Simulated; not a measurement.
# Preparing GaP (F-43m) as a host crystal

Aim: the runs on the perfect crystal GaP (F-43m) that a defect calculation needs first.

Program: an electronic-structure code. Level of theory: plane-wave PAW DFT, r2SCAN; relaxation of the host's cell and atoms; PAW set soft_1, in the first sound run; inputs show where later runs differ. Results are calculated unless marked as measured.

## Step 1: Starting point

The structure is cubic, space group F-43m (No. 216). The conventional cell has a = 5.452 Å, b = 5.452 Å, c = 5.452 Å, α = 90.00°, β = 90.00°, γ = 90.00°. Nearest to Ga lie 4 P at 2.36 Å. Nearest to P lie 4 Ga at 2.36 Å. Farther neighbours are not listed.

## Step 2: Host cell relaxation

Cell and atoms are relaxed together, until forces and stress fall under their thresholds.

cell/input.yaml reads:

```yaml
crystal:
  lattice:
    - [0.0, 2.7258125, 2.7258125]
    - [2.7258125, 0.0, 2.7258125]
    - [2.7258125, 2.7258125, 0.0]
  atoms:
    - { symbol: Ga, position: [0.0, 0.0, 0.0] }
    - { symbol: P, position: [0.75, 0.75, 0.75] }
basis:
  ecutwfc: 500
  xc_grid: 2
hamiltonian:
  xc: r2scan
  pseudopotentials: { kind: paw, paw: { folder: soft_1 } }
kpoints:
  mp_grid: { grid: [9, 9, 9] }
scf:
  occupations: { method: fixed }
  max_iter: 100
relax:
  f_tol: 0.005
  max_steps: 60
  cell: {}
output:
  forces: true
  stress: true
checkpoint:
  write: "../cell.run"
  compress: false
  write_wavefunctions: false
  write_every: 100000
```

Run with:

```sh
$ dft run input.yaml --threads 32 --pin off --max-ram 84787MiB --backend cuda --events-out ev --progress --plain --runs-dir out --max-vram 78GiB
```

Numbers of over 12 decimals in the logs are rounded to 6 here.

The log of the run:

```text
[... repeated set-up lines and file paths are left out, and long positions are rounded to six places ...]
Engine: dft, aarch64-unknown-linux-gnu
Pseudopotentials: kind: paw
Pseudopotential: Ga, paw, valence charge 13, recommended cutoff 500 eV (meta_gga), soft_1/Ga.paw
Pseudopotential: P, paw, valence charge 5, recommended cutoff 500 eV (meta_gga), soft_1/P.paw
Functional definition: r2SCAN
  parameter k0 = 0.174
  parameter k1 = 0.065
  parameter a1 = 4.9479
  exchange = r2scan_x(k0 = k0, k1 = k1, a1 = a1)
  correlation = r2scan_c
device memory: the entry about to start is reckoned to put 1.1 GiB on a device that reports 182.5 GiB free (of which the cap on the GPU budget leaves the run 78.0 GiB)
GPU FFT provider: cuFFT
GPU libraries: cuBLAS 13.8.1, cuFFT 12.4.0, cuSOLVER 12.3.2
GPU matrix products: emulated (plane waves: as basis.precision tells), large ones in fixed point in workspaces of 1.00 GiB
Crystal: 2 atoms, lattice volume = 40.506 Å³
Basis set: ecut = 500 eV, 965 PW (Γ), exchange–correlation on 60×60×60 points (8 copies of the dense FFT grid, shifted against one another)
Bands: 13, of which v1, the nominal top of the filled ones, is band 9 counted from 1 (8 counted from 0)
Symmetry: 24 space group operations
Space group: F-43m (ITA 216), of the structure as read, at distance tolerance 3.4e-5 Å
k-points: 35 of 729 (time reversal used)
Non-local potential: Ga, projectors of the file, l = 0: 2, l = 1: 2, l = 2: 3, l = 3: 1
Non-local potential: P, projectors of the file, l = 0: 2, l = 1: 2, l = 2: 1
PAW form: soft (Blöchl's): semilocal exchange-correlation on the pseudo side does not see the compensation charge
PAW frozen core: Ga, regenerated for the run's functional (the file was generated under x = pbe(κ = 0.804, μ = 0.219515), c = pbe(β = 0.066725))
PAW frozen core: P, regenerated for the run's functional (the file was generated under x = pbe(κ = 0.804, μ = 0.219515), c = pbe(β = 0.066725))
PAW one-centre angular grid: Ga, 590 points (default); XC on 160 Gauss nodes
PAW one-centre angular grid: P, 302 points (default); XC on 160 Gauss nodes
Initial density: superposition of atomic densities (chi_scale 0.1, normalization cell, long waves kept (reshape's long-wave potential 0.00 eV rms))
Initial wavefunctions: pseudopotential atomic-orbital guess
GPU buffer pool allocated for 27000 grid points (all kernels)
GPU transforms: local potential and band sums: pruned to the plane-wave sphere, on 30×30×30
Functional: x = r2scan, c = r2scan; τ floored in thin density (d = 2e-4 eV/Å³)
SCF iter   1: F=—  HF=-4550.487017 eV  |Δ(HF+E_count)|=         —  Δρ=5.00e-2  dr2=6.68e-1  dr2_τ=1.70e-2  Hψ=2442
preconditioner: auto → none  [insulator: Δε(μ)=2.106 eV  Ē_g=16.230 eV  n_scr=14 (ndim 8)  ℏωp=24.8 eV  f_vac=0.000  ε∞_Penn≈3.3]
SCF iter   2: F=—  HF=-4550.468017 eV  |Δ(HF+E_count)|=   1.90e-2  Δρ=2.32e-2  dr2=1.07e-1  dr2_τ=8.48e-4  Hψ=844
SCF iter   3: F=—  HF=-4550.491845 eV  |Δ(HF+E_count)|=   2.38e-2  Δρ=5.32e-3  dr2=8.04e-3  dr2_τ=4.21e-4  Hψ=537
SCF iter   4: F=—  HF=-4550.491161 eV  |Δ(HF+E_count)|=   6.84e-4  Δρ=8.18e-4  dr2=1.40e-4  dr2_τ=1.82e-6  Hψ=659
SCF iter   5: F=—  HF=-4550.491098 eV  |Δ(HF+E_count)|=   6.26e-5  Δρ=1.88e-4  dr2=1.48e-5  dr2_τ=2.49e-7  Hψ=846
SCF iter   6: F=—  HF=-4550.491118 eV  |Δ(HF+E_count)|=   2.00e-5  Δρ=7.10e-5  dr2=2.52e-6  dr2_τ=1.21e-8  Hψ=763
SCF iter   7: F=-4550.491117 eV  HF=-4550.491117 eV  |Δ(HF+E_count)|=   8.38e-7  Δρ=1.23e-5  dr2=9.19e-8  dr2_τ=3.05e-10  Hψ=2129
SCF 1 converged in 7 iterations: F = -4550.491117 eV  dr2 = 9.19e-8
  greatest PAW one-centre occupation: 0.993 electrons in one spin orbital (limit 2), on the Ga atom at site 0 (counted from 0), in its partial waves of l = 2
relax step   1: F+E_penalty+E_count = -4550.49111727 eV  Δ(F+E_penalty+E_count) = +0.000e0 eV  max|allowed force component| = 1.295e-16 eV/Å  Δτ_max = 0.0000 Å  P = +0.006 GPa  Ω = 40.506 Å³  (7 SCF iters, dr2 threshold 1.00e-7 eV, accepted)
Initial density: handed on by an earlier stage of this run
Initial wavefunctions: pseudopotential atomic-orbital guess (no wavefunctions were taken with the density)
iter 1 solved again at ethr=1.41e-6 eV; its pass at ethr=3.10e-3 eV (dr2=2.55e-4 eV) is discarded
SCF iter   1: F=—  HF=-4550.491092 eV  |Δ(HF+E_count)|=         —  Δρ=1.19e-5  dr2=7.43e-8  dr2_τ=3.16e-10  Hψ=3638
eigensolver tolerance schedule: the retry pair's looser diagonalisation over-reported the residual by 3426.52 of it (diagonalisation noise at an unbounded share of the residual, at the tolerance the schedule requests for it); [...]
SCF iter   2: F=—  HF=-4550.491117 eV  |Δ(HF+E_count)|=   2.52e-5  Δρ=8.08e-6  dr2=9.52e-9  dr2_τ=3.52e-10  Hψ=1081
SCF iter   3: F=—  HF=-4550.491117 eV  |Δ(HF+E_count)|=  5.09e-11  Δρ=3.35e-6  dr2=1.77e-9  dr2_τ=4.58e-11  Hψ=649
SCF iter   4: F=—  HF=-4550.491117 eV  |Δ(HF+E_count)|=   2.26e-9  Δρ=1.16e-6  dr2=2.18e-10  dr2_τ=2.80e-12  Hψ=774
SCF iter   5: F=-4550.491117 eV  HF=-4550.491117 eV  |Δ(HF+E_count)|=  8.73e-11  Δρ=1.70e-7  dr2=4.49e-12  dr2_τ=9.94e-14  Hψ=3588
SCF 2 converged in 5 iterations: F = -4550.491117 eV  dr2 = 4.49e-12
relax step   2: F+E_penalty+E_count = -4550.49111736 eV  Δ(F+E_penalty+E_count) = -8.316e-8 eV  max|allowed force component| = 1.295e-16 eV/Å  Δτ_max = 0.0000 Å  P = +0.006 GPa  Ω = 40.506 Å³  stress off target by 6.22e-3 GPa  SCF on the basis re-selected at this cell (its energy is not comparable with the rows above)  (5 SCF iters)
basis re-selected at this cell: Δ(F+E_penalty+E_count) = -8.316e-8 eV, ΔP = +0.000 GPa vs the last step (what re-selecting the basis moved, of the pressure what is left beyond the Pulay correction that the steps carried, after the strain that the cell walked [...]
SCF converged after 5 iterations
Free energy (F): -4550.491117 eV
Harris-Foulkes:  -4550.491117 eV  (|F-HF|=1.82e-12)
Internal energy: -4550.491117 eV  (E = F + TS)
E sigma→0 (E₀):  -4550.491117 eV
Fermi energy:    6.875439 eV
--- Per-component energies (eV) ---
  E_band       = -67.879847
  E_kinetic    = 180.066707
  E_local      = -1678.140361  (includes V_loc(G=0)·N_el)
  E_nonlocal   = -59.009173
  E_hartree    = 1018.548268
  E_xc         = -125.718703
  E_vxc        = -123.117283  (∫ρ·V_xc dr)
  E_paw        = -2573.119914  (= ΣΔE_a)
  E_vpaw       = -430.670609  (= ΣTr[D̂ρ^β])
  E_aug_tail   = 0.000030  (compensation charges beyond the density's cutoff)
  E_vtau       = 5.894370  (kinetic-family band-sum trace: ∫τ·v_τ [+ j·A + Jᵃ·Aᵃ] dr)
  E_ewald      = -1312.374066
  E_core_change = -0.743908  (= ΣΔE_core)
  E_smearing   = -0.000000  (= −TS)
  E_closure    = -0.000000  (closes the sum)
  Σ components = -4550.491117   (vs F -4550.491117, Δ=0.00e0)
--- Forces (eV/Å), atoms counted from 1 ---
  atom   1  Ga     0.00000000    -0.00000000    -0.00000000
  atom   2  P      0.00000000     0.00000000     0.00000000
  max |Σ_I F_I| component: 3.33e-16 eV/Å
--- Stress (GPa, compression-positive) ---
        0.006220       0.000000      -0.000000
        0.000000       0.006220       0.000000
       -0.000000       0.000000       0.006220
  P = ⅓ Tr σ = 0.0062 GPa (0.062 kbar)
--- Band table (eV; the first three rows and the last of 35) ---
  k-point 0: bands = ["-8.0976", "-8.0976", "-8.0976", "-7.9858", [... 5 left out ...] "9.2367", "11.0498", "11.0498", "11.0498"]
  k-point 1: bands = ["-8.1109", "-8.0936", "-8.0936", "-7.9859", [... 5 left out ...] "9.7575", "11.3487", "11.3487", "11.5605"]
  [... further k-points left out ...]
--- Relaxed structure (1 steps of the walk, 1 accepted, 1 SCFs on fresh bases) ---
  F+E_penalty+E_count = -4550.49111736 eV   max|allowed force component| = 1.295e-16 eV/Å   (the final SCF, on the basis selected at the relaxed cell)
  cell:  # Å, volume = 40.5059 Å³
    - [0.0, 2.7258125, 2.7258125]
    - [2.7258125, 0.0, 2.7258125]
    - [2.7258125, 2.7258125, 0.0]
  atoms:
    - { symbol: Ga, position: [0.0, 0.0, 0.0] }
    - { symbol: P, position: [0.75, 0.75, 0.75] }
```

Wall time 1.9 s (1 × NVIDIA GB200 with 32 threads of Arm Neoverse V2, shared host); peak memory 1.1 GiB; 4.1 s of CPU time.

Little changed from the start: no atom moved by 0.005 Å and no cell edge by 0.1 %.

Numbers from this step:

```
pressure : 0.006220 GPa
```

## Step 3: Dielectric tensors of the host

The response to a uniform electric field gives the electronic dielectric tensor.

This step: plane-wave PAW DFPT, PBEsol; dielectric tensors, Born charges and zone-centre modes of the host; PAW set soft_1.

eps/input.yaml reads:

```yaml
crystal:
  lattice:
    - [0.0, 2.7258125, 2.7258125]
    - [2.7258125, 0.0, 2.7258125]
    - [2.7258125, 2.7258125, 0.0]
  atoms:
    - { symbol: Ga, position: [0.0, 0.0, 0.0] }
    - { symbol: P, position: [0.75, 0.75, 0.75] }
basis:
  ecutwfc: 420
hamiltonian:
  xc: pbesol
  pseudopotentials: { kind: paw, paw: { folder: soft_1 }, xc_functional: pbe }
kpoints:
  mp_grid: { grid: [8, 8, 8] }
scf:
  occupations: { method: fixed }
  max_iter: 100
phonons:
  method: dfpt
  dielectric: true
  rigid_motions: translations
```

The log of the run:

```text
[...]
GPU FFT provider: cuFFT
GPU libraries: cuBLAS 13.8.1, cuFFT 12.4.0, cuSOLVER 12.3.2
[...]
Crystal: 2 atoms, lattice volume = 40.506 Å³
Basis set: ecut = 420 eV, 749 PW (Γ), exchange–correlation on 54×54×54 points (8 copies of the dense FFT grid, shifted against one another)
Bands: 13, of which v1, the nominal top of the filled ones, is band 9 counted from 1 (8 counted from 0)
Symmetry: 24 space group operations
k-points: 95 of 512 (irreducible under 4 space group operations, time reversal used)
[...]
GPU buffer pool allocated for 19683 grid points (all kernels)
[...]
SCF iter   1: F=—  HF=-4484.212438 eV  |Δ(HF+E_count)|=         —  Δρ=4.46e-2  dr2=6.19e-1  Hψ=6684
[...]
SCF iter   8: F=-4484.058270 eV  HF=-4484.058270 eV  |Δ(HF+E_count)|=   2.79e-9  Δρ=2.56e-7  dr2=1.70e-11  Hψ=11144
SCF 1 converged in 8 iterations: F = -4484.058270 eV  dr2 = 1.70e-11
[...]
the response reads at least the filled bands of the reference SCF and the lowest empty band at each k-point, and that SCF's band table does not vouch for those bands. The notice of the band table in this run's record says why
DFPT response loops at Γ: preconditioner auto → none (the input reference at scf.mixing.eps_inf says where Resta's filter doesn't serve); β = 0.50; Broyden in place of MSR1
── the response to a field inside a basis, on 10×10×10 k-points: an SCF that follows is theirs, and a resumed run solves both again ──
Bands: 10, of which v1, the nominal top of the filled ones, is band 9 counted from 1 (8 counted from 0)
k-points: 110
[...]
Eigensolver: Dense (110 Hₖ)
SCF iter   1: F=—  HF=-4484.060196 eV  |Δ(HF+E_count)|=         —  Δρ=1.60e-4  dr2=9.31e-6
[...]
SCF iter   4: F=-4484.060193 eV  HF=-4484.060193 eV  |Δ(HF+E_count)|=   6.38e-8  Δρ=7.84e-6  dr2=2.19e-8
SCF 1 converged in 4 iterations: F = -4484.060193 eV  dr2 = 2.19e-8
[...]
WARN: field response: ε∞ stands inside a basis, on 10×10×10 points; [...]
SCF converged after 8 iterations
Free energy (F): -4484.058270 eV
[...]
Internal energy: -4484.058270 eV  (E = F + TS)
E sigma→0 (E₀):  -4484.058270 eV
Fermi energy:    6.973867 eV
[...]
--- Band table (eV; the first three rows and the last of 95) ---
[...]
[... further k-points left out ...]
--- Phonons (Γ-DFPT): 2 representative perturbations + reference, on 95 of 512 k-points (Σ response iterations 12) ---
  k mesh reduced under 4 symmetry operations, with k and −k counted as one. Each operation leaves every solved perturbation unchanged. A smaller set is not considered because the run solves the response to a homogeneous field
  ASR residual: 2.452e-4 → 0.000e0 eV/Å²; symmetrization residual: 9.352e-7 eV/Å²
  ASR residual per site (eV/Å²): 2.45e-4 9.22e-5
  Γ frequencies (cm⁻¹): 0.00 0.00 0.00 354.06 354.06 354.06
  ε∞ (high-frequency dielectric tensor):
       10.681431     0.000000    -0.000000
        0.000000    10.681431     0.000000
       -0.000000     0.000000    10.681431
  ε⁰ (static dielectric tensor: ions relaxed, cell fixed):
       12.715333     0.000000     0.000000
        0.000000    12.715333     0.000000
        0.000000     0.000000    12.715333
  ε⁰ − ε∞ (ionic part):
        2.033902    -0.000000     0.000000
       -0.000000     2.033902    -0.000000
        0.000000    -0.000000     2.033902
  softest optical mode at Γ: 354.06 cm⁻¹; the repairs (sum rule, projections) moved no ω² at Γ by more than (1.00 cm⁻¹)²
  Born effective charges Z* (e; rows j = field, columns β = displacement):
    site 0:
         2.12159   -0.00000    0.00000
         0.00000    2.12159    0.00000
         0.00000    0.00000    2.12159
    site 1:
        -2.12159    0.00000   -0.00000
        -0.00000   -2.12159   -0.00000
        -0.00000   -0.00000   -2.12159
  Z* charge neutrality: 1.565e-4 e pre-enforcement
  solved inside a basis spanned on kpoints, on 10×10×10 k-points transformed towards the longest dipole: ε∞ is read to err by 2.9e-2, Z* by 1.4e-2 e (field_mesh: kpoints solves on kpoints); Z* is corrected for what the basis lacks
  optical modes at Γ without the LO–TO term, one row a degenerate level:
      ω (cm⁻¹)  modes    IR ((D/Å)²/amu)
        354.06      3            14.5262
  optical modes at Γ + LO–TO along q̂ = [1.0000, 0.0000, 0.0000]:
      ω (cm⁻¹)  modes    IR ((D/Å)²/amu)
        354.06      2             9.6842
        386.30      1             4.8421
  optical modes at Γ + LO–TO along q̂ = [0.0000, 1.0000, 0.0000]:
      ω (cm⁻¹)  modes    IR ((D/Å)²/amu)
        354.06      2             9.6842
        386.30      1             4.8421
  optical modes at Γ + LO–TO along q̂ = [0.0000, 0.0000, 1.0000]:
      ω (cm⁻¹)  modes    IR ((D/Å)²/amu)
        354.06      2             9.6842
        386.30      1             4.8421
```

Elapsed: 5.4 s, on 1 × NVIDIA GB200 with 32 threads; peak memory 1.5 GiB; 51 s of CPU time.

Electronic dielectric tensor:

```
10.68  0.00  0.00
 0.00 10.68  0.00
 0.00  0.00 10.68
```

Static dielectric tensor:

```
12.72  0.00  0.00
 0.00 12.72  0.00
 0.00  0.00 12.72
```

The electronic dielectric tensor is isotropic, 10.68. The static dielectric tensor is isotropic, 12.72.

## Step 4: Host on a dense mesh

This step: plane-wave PAW DFT, r2SCAN; single point of the defect-free host, a test of the k-point sampling; PAW set soft_1.

dense/input.yaml reads:

```yaml
crystal:
  lattice:
    - [0.0, 2.7258125, 2.7258125]
    - [2.7258125, 0.0, 2.7258125]
    - [2.7258125, 2.7258125, 0.0]
  atoms:
    - { symbol: Ga, position: [0.0, 0.0, 0.0] }
    - { symbol: P, position: [0.75, 0.75, 0.75] }
basis:
  ecutwfc: 500
  xc_grid: 2
hamiltonian:
  xc: r2scan
  pseudopotentials: { kind: paw, paw: { folder: soft_1 } }
kpoints:
  mp_grid: { grid: [9, 9, 9] }
scf:
  occupations: { method: fermi_dirac, width: 0.01 }
  max_iter: 100
  lower_state_search: "off"
checkpoint:
  write: "../dense.run"
  compress: false
  write_wavefunctions: false
  write_every: 100000
```

The log of the run:

```text
[...]
GPU FFT provider: cuFFT
GPU libraries: cuBLAS 13.8.1, cuFFT 12.4.0, cuSOLVER 12.3.2
[...]
Crystal: 2 atoms, lattice volume = 40.506 Å³
Basis set: ecut = 500 eV, 965 PW (Γ), exchange–correlation on 60×60×60 points (8 copies of the dense FFT grid, shifted against one another)
Bands: 13, of which v1, the nominal top of the filled ones, is band 9 counted from 1 (8 counted from 0)
Symmetry: 24 space group operations
[...]
k-points: 35 of 729 (time reversal used)
[...]
GPU buffer pool allocated for 27000 grid points (all kernels)
[...]
SCF iter   1: F=-4550.404312 eV  HF=-4550.486929 eV  |Δ(HF+E_count)|=         —  Δρ=5.00e-2  dr2=6.68e-1  dr2_τ=1.70e-2  Hψ=3359
[...]
SCF iter   8: F=-4550.491117 eV  HF=-4550.491117 eV  |Δ(HF+E_count)|=   4.21e-8  Δρ=1.35e-6  dr2=1.19e-9  dr2_τ=5.69e-12  Hψ=1060
SCF 1 converged in 8 iterations: F = -4550.491117 eV  dr2 = 1.19e-9
[...]
SCF converged after 8 iterations
Free energy (F): -4550.491117 eV
[...]
Internal energy: -4550.491117 eV  (E = F + TS)
E sigma→0 (E₀):  -4550.491117 eV
Fermi energy:    7.798732 eV
[...]
```

It took 2.1 s on 1 × NVIDIA GB200 with 32 threads; peak memory 0.95 GiB; 2.2 s of CPU time.

(Part 1 of 2 ends here.)

[Logs are printed without paths, hosts, clocks, repeated set-up lines and the standing remarks that a program may print on its own settings, such as how far it seeks lower states.]

[Hosts, paths, dates, database ids (printed as entryN), source tags and the programs' standing remarks are cut or masked in the printed files.]

[Runs of the host that timed out are not shown.]

[For some hosts the program warned that the k-mesh of the response run may be too coarse for force constants and the static dielectric constant; such warnings are not always shown.]
